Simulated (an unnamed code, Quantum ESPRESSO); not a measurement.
# ZrO2 (P4_2/nmc): third-order response, part 2 of 4

Aim: Raman and infrared lines of ZrO2 (P4_2/nmc).

Quantum ESPRESSO 8.0 development, patched; DFT LDA, scalar-relativistic, plane waves, PseudoDojo norm-conserving pseudopotentials.

So far. Step 2 (A first look): A gap of 3.9 eV opens on this mesh, so the crystal is taken as an insulator; the start stands at -7.9 GPa. Step 4 (Ground state): The cell stands at -0.043 GPa, close enough for phonons. The relaxed cell has a = 3.556, c = 5.108 Å (conventional setting).

## 5. Zone-centre response

At q = 0 one unit cell holds all displacements; symmetry groups them into irreducible representations that are solved one by one. The response to a field gives ε∞ and the Born charges, which polar modes need. Third-order response adds the Raman tensors.

The input, ph.in:

```
phonons
&inputph
   prefix = 'x'
   outdir = './tmp'
   fildyn = 'g.dyn'
   tr2_ph = 1.0d-18
   epsil = .true.
   lraman = .true.
   elop = .true.
/
0.000000000000 0.000000000000 0.000000000000
```

Launch:

```bash
OMP_NUM_THREADS=1 mpirun -n 16 ph.x -nk 16 -in ph.in > ph.out
```

Output:

```text
[banners, grids, parts of the stress and lines that vanish by symmetry left out]
[banner, memory and clock lines left out]
Program PHONON v.8.0dev

[...]
(   1q-points):
[...]
Exchange-correlation= PW
                           (   1   4   0   0   0   0   0)
[...]
kinetic-energy cut-off    =      84.0000  Ry
     charge density cut-off    =     336.0000  Ry
     convergence threshold     =      1.0E-18
[...]
Exchange-correlation= PW
                           (   1   4   0   0   0   0   0)
[...]
q = (   0.0000000   0.0000000   0.0000000 )
     17 Sym.Ops. (with q -> -q+G )
     G cutoff =  384.3340  (  45385 G-vectors)     FFT grid: ( 40, 40, 60)
     number of k points=    60
[...]
Mode symmetry, D_4h(4/mmm) point group:
[...]
Dielectric constant
[...]
End of electric fields calculation
          Dielectric constant in cartesian axis
          (       5.735500531       0.000000000       0.000000000 )
          (       0.000000000       5.735500531       0.000000000 )
          (       0.000000000       0.000000000       5.225145623 )
          Effective charges (d Force / dE) in cartesian axis without acoustic sum rule applied (asr)
           atom    1  Zr    Mean Z*:        5.52491
      Ex  (        5.74349        0.00000        0.00000 )
      Ey  (        0.00000        5.74349        0.00000 )
      Ez  (        0.00000        0.00000        5.08775 )
           atom    2  Zr    Mean Z*:        5.52491
      Ex  (        5.74349        0.00000        0.00000 )
      Ey  (        0.00000        5.74349        0.00000 )
      Ez  (        0.00000        0.00000        5.08775 )
           atom    3  O     Mean Z*:       -2.76252
      Ex  (       -2.19553        0.00000        0.00000 )
      Ey  (        0.00000       -3.54809        0.00000 )
      Ez  (        0.00000        0.00000       -2.54395 )
           atom    4  O     Mean Z*:       -2.76252
      Ex  (       -3.54809        0.00000        0.00000 )
      Ey  (        0.00000       -2.19553        0.00000 )
      Ez  (        0.00000        0.00000       -2.54395 )
           atom    5  O     Mean Z*:       -2.76252
      Ex  (       -2.19553        0.00000        0.00000 )
      Ey  (        0.00000       -3.54809        0.00000 )
      Ez  (        0.00000        0.00000       -2.54395 )
           atom    6  O     Mean Z*:       -2.76252
      Ex  (       -3.54809        0.00000        0.00000 )
      Ey  (        0.00000       -2.19553        0.00000 )
      Ez  (        0.00000        0.00000       -2.54395 )
          Effective charges Sum: Mean:       -0.00027
[...]
Effective charges (d Force / dE) in cartesian axis with asr applied:
           atom    1  Zr    Mean Z*:        5.52495
[...]
atom    2  Zr    Mean Z*:        5.52495
[...]
atom    3  O     Mean Z*:       -2.76248
[...]
atom    4  O     Mean Z*:       -2.76248
[...]
atom    5  O     Mean Z*:       -2.76248
[...]
atom    6  O     Mean Z*:       -2.76248
[...]
Dielectric constant from finite-differences
          (       5.735562275       0.000000000       0.000000000 )
          (       0.000000000       5.735562275       0.000000000 )
          (       0.000000000       0.000000000       5.225135835 )
[...]
(       0.000000000       0.000000000       0.000000000 )
          (       0.000000000       0.000000000      -0.000000000 )
          (       0.000000000       0.000000000       0.000000000 )
          (       0.000000000       0.000000000      -0.000000000 )
          (       0.000000000       0.000000000       0.000000000 )
          (      -0.000000000       0.000000000       0.000000000 )
          (       0.000000000       0.000000000       0.000000000 )
          (       0.000000000       0.000000000       0.000000000 )
[...]
(       0.000000000       0.000000000      -0.297479262 )
          (      -0.000000000      -0.297479262       0.000000000 )
          (       0.223358919       0.000000000       0.000000000 )
          (       0.000000000      -0.312546023       0.000000000 )
          (       0.000000000       0.000000000      -0.578347116 )
[...]
Representation #   1 mode #   1
[...]
End of self-consistent calculation
     Convergence has been achieved
     Representation #   2 mode #   2
[...]
End of self-consistent calculation
     Convergence has been achieved
     Representation #   3 mode #   3
[...]
End of self-consistent calculation
     Convergence has been achieved
     Representation #   4 modes #   4   5
[...]
End of self-consistent calculation
     Convergence has been achieved
     Representation #   5 modes #   6   7
[...]
Convergence has been achieved
     Representation #   6 modes #   8   9
[...]
Convergence has been achieved
     Representation #   7 mode #  10
[...]
Convergence has been achieved
     Representation #   8 mode #  11
[...]
Convergence has been achieved
     Representation #   9 mode #  12
[...]
Convergence has been achieved
     Representation #  10 modes #  13  14
[...]
Convergence has been achieved
     Representation #  11 modes #  15  16
[...]
End of self-consistent calculation
     Convergence has been achieved
     Representation #  12 modes #  17  18
[...]
End of self-consistent calculation
     Convergence has been achieved
[...]
Dielectric constant in cartesian axis
          (       5.735500531       0.000000000       0.000000000 )
          (       0.000000000       5.735500531       0.000000000 )
          (       0.000000000       0.000000000       5.225145623 )
          Effective charges (d Force / dE) in cartesian axis without acoustic sum rule applied (asr)
           atom    1  Zr    Mean Z*:        5.52491
      Ex  (        5.74349        0.00000        0.00000 )
      Ey  (        0.00000        5.74349        0.00000 )
      Ez  (        0.00000        0.00000        5.08775 )
           atom    2  Zr    Mean Z*:        5.52491
      Ex  (        5.74349        0.00000        0.00000 )
      Ey  (        0.00000        5.74349        0.00000 )
      Ez  (        0.00000        0.00000        5.08775 )
           atom    3  O     Mean Z*:       -2.76252
      Ex  (       -2.19553        0.00000        0.00000 )
      Ey  (        0.00000       -3.54809        0.00000 )
      Ez  (        0.00000        0.00000       -2.54395 )
           atom    4  O     Mean Z*:       -2.76252
      Ex  (       -3.54809        0.00000        0.00000 )
      Ey  (        0.00000       -2.19553        0.00000 )
      Ez  (        0.00000        0.00000       -2.54395 )
           atom    5  O     Mean Z*:       -2.76252
      Ex  (       -2.19553        0.00000        0.00000 )
      Ey  (        0.00000       -3.54809        0.00000 )
      Ez  (        0.00000        0.00000       -2.54395 )
           atom    6  O     Mean Z*:       -2.76252
      Ex  (       -3.54809        0.00000        0.00000 )
      Ey  (        0.00000       -2.19553        0.00000 )
      Ez  (        0.00000        0.00000       -2.54395 )
          Effective charges Sum: Mean:       -0.00027
[...]
Effective charges (d Force / dE) in cartesian axis with asr applied:
           atom    1  Zr    Mean Z*:        5.52495
[...]
atom    2  Zr    Mean Z*:        5.52495
[...]
atom    3  O     Mean Z*:       -2.76248
[...]
atom    4  O     Mean Z*:       -2.76248
[...]
atom    5  O     Mean Z*:       -2.76248
[...]
atom    6  O     Mean Z*:       -2.76248
[...]
q = (    0.000000000   0.000000000   0.000000000 )
[...]
freq (    1) =      -0.088513 [THz] =      -2.952464 [cm-1]
     freq (    2) =      -0.088513 [THz] =      -2.952464 [cm-1]
     freq (    3) =       0.076055 [THz] =       2.536914 [cm-1]
     freq (    4) =       4.309098 [THz] =     143.736028 [cm-1]
     freq (    5) =       4.309098 [THz] =     143.736028 [cm-1]
     freq (    6) =       4.386136 [THz] =     146.305740 [cm-1]
     freq (    7) =       4.386136 [THz] =     146.305740 [cm-1]
     freq (    8) =       7.975934 [THz] =     266.048513 [cm-1]
     freq (    9) =       9.691022 [THz] =     323.257706 [cm-1]
     freq (   10) =      10.031005 [THz] =     334.598312 [cm-1]
     freq (   11) =      13.245814 [THz] =     441.832799 [cm-1]
     freq (   12) =      13.245814 [THz] =     441.832799 [cm-1]
     freq (   13) =      13.900420 [THz] =     463.668094 [cm-1]
     freq (   14) =      13.900420 [THz] =     463.668094 [cm-1]
     freq (   15) =      17.987873 [THz] =     600.010860 [cm-1]
     freq (   16) =      19.463623 [THz] =     649.236579 [cm-1]
     freq (   17) =      19.463623 [THz] =     649.236579 [cm-1]
     freq (   18) =      19.887745 [THz] =     663.383767 [cm-1]
[...]
Mode symmetry, D_4h(4/mmm) point group:
     freq (   1-   2) =         -3.0  [cm-1]   --> E_u  X_5' M_5'  I
     freq (   3-   3) =          2.5  [cm-1]   --> A_2u X_4' M_4'  I
     freq (   4-   5) =        143.7  [cm-1]   --> E_g  X_5  M_5   R
     freq (   6-   7) =        146.3  [cm-1]   --> E_u  X_5' M_5'  I
     freq (   8-   8) =        266.0  [cm-1]   --> A_1g X_1  M_1   R
     freq (   9-   9) =        323.3  [cm-1]   --> B_1g X_2  M_2   R
     freq (  10-  10) =        334.6  [cm-1]   --> A_2u X_4' M_4'  I
     freq (  11-  12) =        441.8  [cm-1]   --> E_u  X_5' M_5'  I
     freq (  13-  14) =        463.7  [cm-1]   --> E_g  X_5  M_5   R
     freq (  15-  15) =        600.0  [cm-1]   --> B_1g X_2  M_2   R
     freq (  16-  17) =        649.2  [cm-1]   --> E_g  X_5  M_5   R
     freq (  18-  18) =        663.4  [cm-1]   --> B_2u X_3' M_3'
```

Hardware: 16 MPI ranks of Intel Xeon 6975P-C (Granite Rapids), shared host.

Read from the output:

| Item | Value |
| --- | --- |
| miss of the charge sum rule | 3.00e-4 e |
| largest acoustic frequency at the zone centre before the sum rule | -2.95 cm⁻¹ |
| highest optical zone-centre mode (no LO-TO term) | 663.4 cm⁻¹ |
| lowest optical zone-centre mode | 143.7 cm⁻¹ |
| mean high-frequency dielectric constant | 5.565 |
| largest Born charge in size (third of the trace) | 5.525 e |

Born charge (rows field, columns displacement), before the sum rule (e), principal values of the symmetric part by kind of site:

| atom | atoms with these values | low | middle | high | mean |
| --- | --- | --- | --- | --- | --- |
| Zr1 | 2 | 5.09 | 5.74 | 5.74 | 5.52 |
| O3 | 4 | -3.55 | -2.54 | -2.20 | -2.76 |

In full for O3:

```
-2.20  0.00  0.00
 0.00 -3.55  0.00
 0.00  0.00 -2.54
```

High-frequency dielectric tensor:

```
5.74 0.00 0.00
0.00 5.74 0.00
0.00 0.00 5.23
```

The acoustic modes at Γ come out as far as 3.0 cm⁻¹ from zero, where they should vanish, a small numerical error; the Born charges miss their sum rule by 3.0e-4 e, which is good.

## 6. Modes with the sum rule

A rigid shift of the crystal must cost nothing, but grids and finite bases break this; the acoustic sum rule is imposed before the matrix is diagonalised again. With Born charges the intensities follow, and the static dielectric tensor.

The input, dynmat.in:

```
&input
   fildyn = 'g.dyn'
   asr = 'crystal'
   fileig = 'dynmat.eig'
   lperm = .true.
/
```

Launch:

```bash
dynmat.x -in dynmat.in > dynmat.out
```

Output:

```text
[banner, memory and clock lines left out]
Program DYNMAT v.8.0dev

     Reading Dynamical Matrix from file g.dyn
     ...Force constants read
     ...epsilon and Z* read
     ...Raman cross sections read
     Acoustic Sum Rule: || Z*(ASR) - Z*(orig)|| =    1.886757E-04
     Acoustic Sum Rule: ||dyn(ASR) - dyn(orig)||=    6.537834E-05
     A direction for q was not specified:TO-LO splitting will be absent

     Polarizability (A^3 units)
     multiply by 0.396543 for Clausius-Mossotti correction (not under assume_isolated = 'mt')
        24.339848    0.000000    0.000000
         0.000000   24.339848    0.000000
         0.000000    0.000000   21.716691

     IR activities are in (D/A)^2/amu units
     Raman activities are in A^4/amu units
     multiply Raman by 0.024726 for Clausius-Mossotti correction (not under assume_isolated = 'mt')

# mode   [cm-1]    [THz]      IR          Raman   depol.fact
    1      0.00    0.0000    0.0000         0.0000    0.5746
    2      0.00    0.0000    0.0000         0.0000    0.2820
    3      0.00    0.0000    0.0000         0.0000    0.2565
    4    143.74    4.3091    0.0000         1.2544    0.7500
    5    143.74    4.3091    0.0000         1.2544    0.7500
    6    146.35    4.3875   24.0180         0.0000    0.7468
    7    146.35    4.3875   24.0180         0.0000    0.7364
    8    266.05    7.9759    0.0000        99.5896    0.2538
    9    323.26    9.6910    0.0000        19.2778    0.7500
   10    334.58   10.0303   50.4213         0.0000    0.5900
   11    441.84   13.2461   42.8759         0.0000    0.7403
   12    441.84   13.2461   42.8759         0.0000    0.7493
   13    463.67   13.9004    0.0000        19.6845    0.7500
   14    463.67   13.9004    0.0000        19.6845    0.7500
   15    600.01   17.9879    0.0000        24.6288    0.7500
   16    649.24   19.4636    0.0000        48.0513    0.7500
   17    649.24   19.4636    0.0000        48.0513    0.7500
   18    663.38   19.8877    0.0000         0.0000    0.5540

Electronic dielectric permittivity tensor (relative, adimensional)
         5.735501    0.000000    0.000000
         0.000000    5.735501    0.000000
         0.000000    0.000000    5.225146

 ... with zone-center polar mode contributions
        50.016690    0.000000   -0.000000
         0.000000   50.016690    0.000000
        -0.000000    0.000000   20.098785

[end of the log left out, with the tail of the file of modes that dynmat.x writes under the same name]
```

Hardware: 1 thread.

Numbers from this step:

| Item | Value |
| --- | --- |
| mean static dielectric constant | 40.04 |

Unit eigenvectors of the mass-weighted matrix after the sum rule; no LO-TO term. The modes at Γ (shares of kinetic energy by element, %):

| mode | frequency (cm⁻¹) | Zr % | O % |
| --- | --- | --- | --- |
| 1 | 0.0 | 74 | 26 |
| 2 | 0.0 | 74 | 26 |
| 3 | 0.0 | 74 | 26 |
| 4 | 143.7 | 98 | 2 |
| 5 | 143.7 | 98 | 2 |
| 6 | 146.4 | 14 | 86 |
| 7 | 146.4 | 14 | 86 |
| 8 | 266.0 | 0 | 100 |
| 9 | 323.3 | 93 | 7 |
| 10 | 334.6 | 26 | 74 |
| 11 | 441.8 | 12 | 88 |
| 12 | 441.8 | 12 | 88 |
| 13 | 463.7 | 1 | 99 |
| 14 | 463.7 | 1 | 99 |
| 15 | 600.0 | 7 | 93 |
| 16 | 649.2 | 2 | 98 |
| 17 | 649.2 | 2 | 98 |
| 18 | 663.4 | 0 | 100 |

Displacements in mode 4 (143.7 cm⁻¹), the largest set to 1:
```
Zr1 -0.02  1.00  0.00
Zr2  0.02 -1.00  0.00
O3   0.00  0.29  0.00
O4   0.01 -0.21  0.00
O5   0.00 -0.29  0.00
O6  -0.01  0.21  0.00
```

Displacements in mode 18 (663.4 cm⁻¹), the largest set to 1:
```
Zr1  0.00  0.00  0.00
Zr2  0.00  0.00  0.00
O3   0.00  0.00  1.00
O4   0.00  0.00 -1.00
O5   0.00  0.00  1.00
O6   0.00  0.00 -1.00
```

Degenerate modes summed, no LO-TO term. Infrared lines, with heights relative to the strongest:

| position (cm⁻¹) | lines merged | IR intensity, relative |
| --- | --- | --- |
| 144 | 2 | 0.0 |
| 146 | 2 | 56 |
| 266 | 1 | 0.0 |
| 323 | 1 | 0.0 |
| 335 | 1 | 59 |
| 442 | 2 | 100 |
| 464 | 2 | 0.0 |
| 600 | 1 | 0.0 |
| 649 | 2 | 0.0 |
| 663 | 1 | 0.0 |

Degenerate modes summed. Lines of the Raman spectrum (strongest = 100):

| position (cm⁻¹) | lines merged | Raman activity, relative |
| --- | --- | --- |
| 144 | 2 | 2.5 |
| 146 | 2 | 0.0 |
| 266 | 1 | 100 |
| 323 | 1 | 19 |
| 335 | 1 | 0.0 |
| 442 | 2 | 0.0 |
| 464 | 2 | 40 |
| 600 | 1 | 25 |
| 649 | 2 | 96 |
| 663 | 1 | 0.0 |

Static dielectric tensor (ions relaxed, fixed cell):

```
50.02  0.00  0.00
 0.00 50.02  0.00
 0.00  0.00 20.10
```

The rule moves no optical mode by more than 0.1 cm⁻¹.

## 7. Sum rules set otherwise (asr simple)

The rule can be imposed in more than one way; the choices should agree where the raw error is small.

The input, dynmat.in:

```
&input
   fildyn = 'g.dyn'
   asr = 'simple'
   fileig = 'dynmat.eig'
   lperm = .true.
/
```

Launch:

```bash
dynmat.x -in dynmat.in > dynmat.out
```

Output:

```text
[banner, memory and clock lines left out]
Program DYNMAT v.8.0dev

     Reading Dynamical Matrix from file g.dyn
     ...Force constants read
     ...epsilon and Z* read
     ...Raman cross sections read
     A direction for q was not specified:TO-LO splitting will be absent

     Polarizability (A^3 units)
     multiply by 0.396543 for Clausius-Mossotti correction (not under assume_isolated = 'mt')
        24.339848    0.000000    0.000000
         0.000000   24.339848    0.000000
         0.000000    0.000000   21.716691

     IR activities are in (D/A)^2/amu units
     Raman activities are in A^4/amu units
     multiply Raman by 0.024726 for Clausius-Mossotti correction (not under assume_isolated = 'mt')

# mode   [cm-1]    [THz]      IR          Raman   depol.fact
    1     -0.00   -0.0000    0.0000         0.0000    0.6282
    2     -0.00   -0.0000    0.0000         0.0000    0.2657
    3      0.00    0.0000    0.0000         0.0000    0.7473
    4    143.74    4.3091    0.0000         1.2547    0.7500
    5    143.74    4.3091    0.0000         1.2547    0.7500
    6    146.41    4.3894   24.0237         0.0000    0.7500
    7    146.41    4.3894   24.0237         0.0000    0.7376
    8    266.00    7.9745    0.0000        99.5896    0.2538
    9    323.26    9.6909    0.0000        19.2789    0.7500
   10    334.57   10.0302   50.4213         0.0000    0.7487
   11    441.87   13.2468   42.8702         0.0000    0.7238
   12    441.87   13.2468   42.8702         0.0000    0.7232
   13    463.71   13.9016    0.0000        19.6844    0.7500
   14    463.71   13.9016    0.0000        19.6844    0.7500
   15    599.99   17.9873    0.0000        24.6276    0.7500
   16    649.26   19.4644    0.0000        48.0511    0.7500
   17    649.26   19.4644    0.0000        48.0511    0.7500
   18    663.36   19.8872    0.0000         0.0000    0.5864

Electronic dielectric permittivity tensor (relative, adimensional)
         5.735501    0.000000    0.000000
         0.000000    5.735501    0.000000
         0.000000    0.000000    5.225146

 ... with zone-center polar mode contributions
        49.991295    0.000000    0.000000
         0.000000   49.991295    0.000000
         0.000000    0.000000   20.099244

[cm-1]
[end of the log left out, with the tail of the file of modes that dynmat.x writes under the same name]
```

Numbers from this step:

* mean static dielectric constant: 40.03

Zone-centre frequencies as printed; negative means imaginary. Modes:

| mode | frequency (cm⁻¹) |
| --- | --- |
| 1 | 0 |
| 2 | 0 |
| 3 | 0 |
| 4 | 143.7 |
| 5 | 143.7 |
| 6 | 146.4 |
| 7 | 146.4 |
| 8 | 266 |
| 9 | 323.3 |
| 10 | 334.6 |
| 11 | 441.9 |
| 12 | 441.9 |
| 13 | 463.7 |
| 14 | 463.7 |
| 15 | 600 |
| 16 | 649.3 |
| 17 | 649.3 |
| 18 | 663.4 |

Against the first rule no mode moves by more than 0.1 cm⁻¹.

(Continued in part 3 of 4.)

[Host names and launcher messages were left out of these logs when they were recorded.]

[Logs are printed without paths, hosts, clocks, repeated set-up lines and the standing remarks that a program may print on its own settings, such as how far it seeks lower states.]

[Hosts, paths, dates, database ids (printed as entryN), source tags and the programs' standing remarks are cut or masked in the printed files.]
